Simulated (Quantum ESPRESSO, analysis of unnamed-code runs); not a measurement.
# A hop of Be in Be2C (Fm-3m), charge 0 (Quantum ESPRESSO), part 3 of 3

Aim: the barrier of one jump in Be2C (Fm-3m) at charge 0: V_Be hop (3.1 Å). The model is a cell of 48 host atoms with 1 Be taken out; Be is the atom that moves.

Quantum ESPRESSO 7.5; Quantum ESPRESSO plane-wave DFT, PBE, SSSP 1.3 efficiency PBE potentials; nudged elastic band between two relaxed defect structures.

So far: Set-up; Relaxation of the start point, charge 0; Relaxation of the end point, charge 0.

**4. Nudged elastic band, charge 0**

3 movable images are laid between the ends on straight lines. Each image feels the true force across the path and a spring force along it. The highest image is set to climb to the top of the path.

This step: Quantum ESPRESSO plane-wave DFT, PBE, SSSP 1.3 efficiency PBE potentials; nudged elastic band between two relaxed defect structures.

neb.in

```
BEGIN
BEGIN_PATH_INPUT
&PATH
  restart_mode = 'from_scratch'
  string_method = 'neb'
  nstep_path = 45
  ds = 1.5
  opt_scheme = 'broyden'
  num_of_images = 5
  k_max = 0.3
  k_min = 0.2
  CI_scheme = 'auto'
  path_thr = 0.05
/
END_PATH_INPUT
BEGIN_ENGINE_INPUT
&CONTROL
  prefix = 'pwscf'
  outdir = './tmp'
  pseudo_dir = './pseudo'
  disk_io = 'low'
/
&SYSTEM
  ibrav = 0
  nat = 47
  ntyp = 2
  ecutwfc = 55
  ecutrho = 440
  nbnd = 98
  occupations = 'smearing'
  smearing = 'fd'
  degauss = 0.00073499
  nosym = .true.
/
&ELECTRONS
  conv_thr = 5d-08
  electron_maxstep = 100
  mixing_beta = 0.5
/
ATOMIC_SPECIES
Be     9.0122 be_pbe_v1.4.uspp.F.UPF
C     12.0110 C.pbe-n-kjpaw_psl.1.0.0.UPF
CELL_PARAMETERS angstrom
  -4.3323814406    4.3323814406    4.3323814406
   4.3323814406   -4.3323814406    4.3323814406
   4.3323814406    4.3323814406   -4.3323814406
BEGIN_POSITIONS
FIRST_IMAGE
ATOMIC_POSITIONS crystal
Be     0.0052901161    0.0063972667    0.2550407288
Be     0.0050520289    0.2589369342    0.0022273115
Be    -0.0021393107    0.5042750489    0.7455532954
Be    -0.0021669996    0.7487915302    0.5001990686
Be     0.2504390451    0.0042510801    0.0007758648
Be     0.2504262773    0.2515040744    0.7454215317
Be     0.2503800355    0.7488284070    0.2475498433
Be     0.5029856382    0.0014408449    0.7528098466
Be     0.4955410933    0.2515336034    0.5001901068
Be     0.4958211827    0.5043369264    0.2476782606
Be     0.5030384265    0.7569061584   -0.0017908650
Be     0.7507104209    0.0039194605    0.5001519969
Be     0.7525899854    0.2589905430    0.2549134870
Be     0.7500301729    0.5036483451   -0.0002812267
Be     0.7482426778    0.7568298854    0.7527127109
Be    -0.0000005998   -0.0027328762    0.7497061674
Be     0.0150084770    0.2622661811    0.5001804612
Be     0.0217032669    0.4973297891    0.2714320830
Be     0.0008648066    0.7477707417    0.0001640758
Be     0.2504466404   -0.0078919813    0.5001132858
Be     0.2504169388    0.2625141233    0.2649591171
Be     0.2504307649    0.4973073347   -0.0041277098
Be     0.2504053840    0.7261973046    0.7290753765
Be     0.4999912206   -0.0026284213    0.2497455452
Be     0.5009195442    0.2477674406    0.0001888619
Be     0.4857166388    0.4976967094    0.7354987986
Be     0.4790767391    0.7260059154    0.5002049890
Be     0.7547205459    0.0015931171    0.0044511377
Be     0.7503603366    0.2476952966    0.7505806615
Be     0.7462083231    0.4973331945    0.5001716711
Be     0.7505218332    0.7477657954    0.2506618323
C      0.0029887587    0.0042954683    0.0030442777
C      0.0006356218    0.2516526266    0.7476054768
C     -0.0132187005    0.5009865218    0.5002126556
C      0.0012048193    0.7495707820    0.2509720273
C      0.2504226255   -0.0012235486    0.7494428830
C      0.2503885034    0.2368175922    0.5001962642
C      0.2504073731    0.5009936164    0.2364177362
C      0.2504221828    0.7488651324   -0.0025083771
C      0.4996733077   -0.0011924748    0.5002173480
C      0.4978969475    0.2517662285    0.2504961199
C      0.5001749064    0.5014483311   -0.0026268763
C      0.5141084191    0.7646841699    0.7639060110
C      0.7532319253    0.0042594044    0.2527441341
C      0.7531159668    0.2515599948    0.0029359371
C      0.7475883980    0.5014332285    0.7499245371
C      0.7477155311    0.7488087055    0.5002051320
LAST_IMAGE
ATOMIC_POSITIONS crystal
Be    -0.0008199029    0.0003885762    0.2425690200
Be     0.2515998279    0.5056878158    0.4953286252
[... 14 atom lines left out ...]
Be    -0.0009355900    0.2461455448    0.4931905889
Be    -0.0009149528    0.4749033403    0.2261356623
[... 2 atom lines left out ...]
Be     0.2345911491    0.2466460641    0.2329572331
[... 5 atom lines left out ...]
Be     0.5032899568    0.7503809697    0.5017091155
Be     0.7639004353    0.0114038186   -0.0024927969
[... 3 atom lines left out ...]
C     -0.0008256761   -0.0142560756   -0.0025004987
[... 1 atom line left out ...]
C     -0.0008861091    0.4977253502    0.4948105257
[... 2 atom lines left out ...]
C      0.2488786318    0.2503312885    0.4946796116
C      0.2628395031    0.5135851462    0.2612275522
[... 6 atom lines left out ...]
C      0.7353291866    0.2498976258   -0.0025215708
[... 1 atom line left out ...]
C      0.7516304534    0.7531206416    0.5002652986
END_POSITIONS
K_POINTS gamma
END_ENGINE_INPUT
END
```

Started as:

```sh
OMP_NUM_THREADS=1 mpirun -n 8 neb.x -ni 2 -inp neb.in > neb.out
```

Log:

```text
[shortened: banners, details of potentials and solvers, and blank lines are left out]
[banner, memory and clock lines left out]
     path-images division:  nimage    =       2
     file C.pbe-n-kjpaw_psl.1.0.0.UPF: wavefunction(s)  2S 2P renormalized
     file C.pbe-n-kjpaw_psl.1.0.0.UPF: wavefunction(s)  2S 2P renormalized
     initial path length           =  5.8513 bohr
     initial inter-image distance  =  1.4628 bohr
     string_method                 =    neb
     restart_mode                  =    from_scratch
     opt_scheme                    =    broyden
     num_of_images                 =    5
     nstep_path                    =    45
     CI_scheme                     =    auto
     first_last_opt                =    F
     use_freezing                  =    F
     ds                            =    1.5000 a.u.
     k_max                         =    0.3000 a.u.
     k_min                         =    0.2000 a.u.
     path_thr                      =    0.0500 eV / A
     ------------------------------ iteration   1 ------------------------------
     activation energy (->) =  14.754091 eV
     activation energy (<-) =  14.754096 eV
     image        energy (eV)        error (eV/A)        frozen
         1     -15934.8107665            0.015348            T
         2     -15929.8402486           10.470744            F
         3     -15920.0566759           37.770511            F
         4     -15929.8343982           10.500389            F
         5     -15934.8107717            0.010261            T
     climbing image =  3
     path length          =  5.851 bohr
     inter-image distance =  1.463 bohr
     ------------------------------ iteration   2 ------------------------------
     activation energy (->) =   7.324222 eV
     activation energy (<-) =   7.324227 eV
     image        energy (eV)        error (eV/A)        frozen
         1     -15934.8107665            0.015348            T
         2     -15930.9658322            7.904618            F
         3     -15927.4865446            7.362619            F
         4     -15930.9626412            7.916009            F
         5     -15934.8107717            0.010261            T
     climbing image =  3
     path length          =  5.983 bohr
[...]
------------------------------ iteration   3 ------------------------------
     activation energy (->) =   4.914446 eV
     activation energy (<-) =   4.914451 eV
     image        energy (eV)        error (eV/A)        frozen
         1     -15934.8107665            0.015348            T
         2     -15932.1268213            3.249053            F
         3     -15929.8963203            4.540430            F
         4     -15932.1246054            3.247107            F
         5     -15934.8107717            0.010261            T
     climbing image =  3
     path length          =  6.142 bohr
[...]
------------------------------ iteration   4 ------------------------------
     activation energy (->) =   3.813439 eV
     activation energy (<-) =   3.813444 eV
     image        energy (eV)        error (eV/A)        frozen
         1     -15934.8107665            0.015348            T
         2     -15932.6364328            1.792041            F
         3     -15930.9973278            2.138852            F
         4     -15932.6345348            1.794615            F
         5     -15934.8107717            0.010261            T
     climbing image =  3
     path length          =  6.422 bohr
[...]
------------------------------ iteration   5 ------------------------------
     activation energy (->) =   3.448150 eV
     activation energy (<-) =   3.448155 eV
     image        energy (eV)        error (eV/A)        frozen
         1     -15934.8107665            0.015348            T
         2     -15932.7998344            0.766241            F
         3     -15931.3626168            0.957520            F
         4     -15932.7977063            0.767386            F
         5     -15934.8107717            0.010261            T
     climbing image =  3
     path length          =  6.712 bohr
[...]
------------------------------ iteration   6 ------------------------------
     activation energy (->) =   3.402935 eV
     activation energy (<-) =   3.402940 eV
     image        energy (eV)        error (eV/A)        frozen
         1     -15934.8107665            0.015348            T
         2     -15932.8716915            1.218456            F
         3     -15931.4078317            1.478367            F
         4     -15932.8697160            1.220704            F
         5     -15934.8107717            0.010261            T
     climbing image =  3
     path length          =  6.554 bohr
[...]
------------------------------ iteration   7 ------------------------------
     activation energy (->) =   3.264107 eV
     activation energy (<-) =   3.264113 eV
     image        energy (eV)        error (eV/A)        frozen
         1     -15934.8107665            0.015348            T
         2     -15932.9316375            0.848102            F
         3     -15931.5466591            1.065799            F
         4     -15932.9296318            0.849437            F
         5     -15934.8107717            0.010261            T
     climbing image =  3
     path length          =  6.660 bohr
[...]
------------------------------ iteration   8 ------------------------------
     activation energy (->) =   3.129199 eV
     activation energy (<-) =   3.129204 eV
     image        energy (eV)        error (eV/A)        frozen
         1     -15934.8107665            0.015348            T
         2     -15933.0118979            0.293491            F
         3     -15931.6815673            0.599713            F
         4     -15933.0097394            0.294661            F
         5     -15934.8107717            0.010261            T
     climbing image =  3
     path length          =  6.812 bohr
[...]
------------------------------ iteration   9 ------------------------------
     activation energy (->) =   3.080934 eV
     activation energy (<-) =   3.080939 eV
     image        energy (eV)        error (eV/A)        frozen
         1     -15934.8107665            0.015348            T
         2     -15933.0547304            0.165402            F
         3     -15931.7298322            0.316679            F
         4     -15933.0524883            0.164244            F
         5     -15934.8107717            0.010261            T
     climbing image =  3
     path length          =  6.904 bohr
[...]
------------------------------ iteration  10 ------------------------------
     activation energy (->) =   3.049075 eV
     activation energy (<-) =   3.049081 eV
     image        energy (eV)        error (eV/A)        frozen
         1     -15934.8107665            0.015348            T
         2     -15933.0843530            0.137062            F
         3     -15931.7616911            0.169480            F
         4     -15933.0820645            0.136641            F
         5     -15934.8107717            0.010261            T
     climbing image =  3
     path length          =  7.039 bohr
[...]
------------------------------ iteration  11 ------------------------------
     activation energy (->) =   3.046227 eV
     activation energy (<-) =   3.046232 eV
     image        energy (eV)        error (eV/A)        frozen
         1     -15934.8107665            0.015348            T
         2     -15933.0886325            0.094362            F
         3     -15931.7645397            0.080426            F
         4     -15933.0863637            0.094415            F
         5     -15934.8107717            0.010261            T
     climbing image =  3
     path length          =  7.021 bohr
[...]
------------------------------ iteration  12 ------------------------------
     activation energy (->) =   3.040656 eV
     activation energy (<-) =   3.040661 eV
     image        energy (eV)        error (eV/A)        frozen
         1     -15934.8107665            0.015348            T
         2     -15933.0949317            0.052595            F
         3     -15931.7701106            0.076641            F
         4     -15933.0926896            0.053625            F
         5     -15934.8107717            0.010261            T
     climbing image =  3
     path length          =  7.042 bohr
[...]
------------------------------ iteration  13 ------------------------------
     activation energy (->) =   3.037547 eV
     activation energy (<-) =   3.037552 eV
     image        energy (eV)        error (eV/A)        frozen
         1     -15934.8107665            0.015348            T
         2     -15933.0967926            0.050092            F
         3     -15931.7732199            0.058028            F
         4     -15933.0945587            0.050320            F
         5     -15934.8107717            0.010261            T
     climbing image =  3
     path length          =  7.063 bohr
[...]
------------------------------ iteration  14 ------------------------------
     activation energy (->) =   3.036810 eV
     activation energy (<-) =   3.036816 eV
     image        energy (eV)        error (eV/A)        frozen
         1     -15934.8107665            0.015348            T
         2     -15933.0958470            0.034818            F
         3     -15931.7739562            0.041607            F
         4     -15933.0936357            0.034790            F
         5     -15934.8107717            0.010261            T
     climbing image =  3
     path length          =  7.069 bohr
     inter-image distance =  1.767 bohr
     neb: convergence achieved in  14 iterations
```

The path, image by image:

```
image  path (Å)  energy (eV)      Be2: x, y, z (Å)
    0     0.000       0.0000  1.110, -1.090, 1.134
    1     1.027       1.7149  1.642, -0.540, 0.679
    2     1.871       3.0368  2.173, -0.017, 0.430
    3     2.715       1.7171   2.696, 0.513, 0.679
    4     3.741       0.0000   3.247, 1.045, 1.135
```

This step gave:

```yaml
barrier_forward: 3.037 eV
barrier_backward: 3.037 eV
end_less_start: -5.21e-6 eV
hop_length: 3.021 Å
```

The band met its tolerance of 0.05 eV/Å after 14 iterations, with image 2 on top (the start counts as 0). Be2, which moves farthest between the ends, has 4 C at 1.81 to 1.91 Å nearest at the start and 1 C at 1.77 Å and 2 Be at 1.82 to 1.85 Å at the top.

**5. Outcome**

- barrier forward: 3.04 eV
- barrier backward: 3.04 eV
- end less start: 0.00 eV
- hop length: 3.02 Å
- band iterations, as the log counts them: 14

In words: The top of the band lies 3.04 eV above the start and 3.04 eV above the end, which are alike in energy and neighbours. With an assumed prefactor of 1e13 per second it gives one hop a second along this one path at about 1180 K; whether such hops link up through the crystal wasn't checked. The order of the top as a saddle was not checked for all atoms, so a bent path could be lower. What this leaves open: sampling at the zone centre alone can move energies of charged and open-shell states by tenths of an eV or more in cells of this size; periodic copies of the defect are only 7.5 Å apart.

[Logs are printed without paths, hosts, clocks, repeated set-up lines and the standing remarks that a program may print on its own settings, such as how far it seeks lower states.]

[Hosts, paths, dates, database ids (printed as entryN), source tags and the programs' standing remarks are cut or masked in the printed files.]
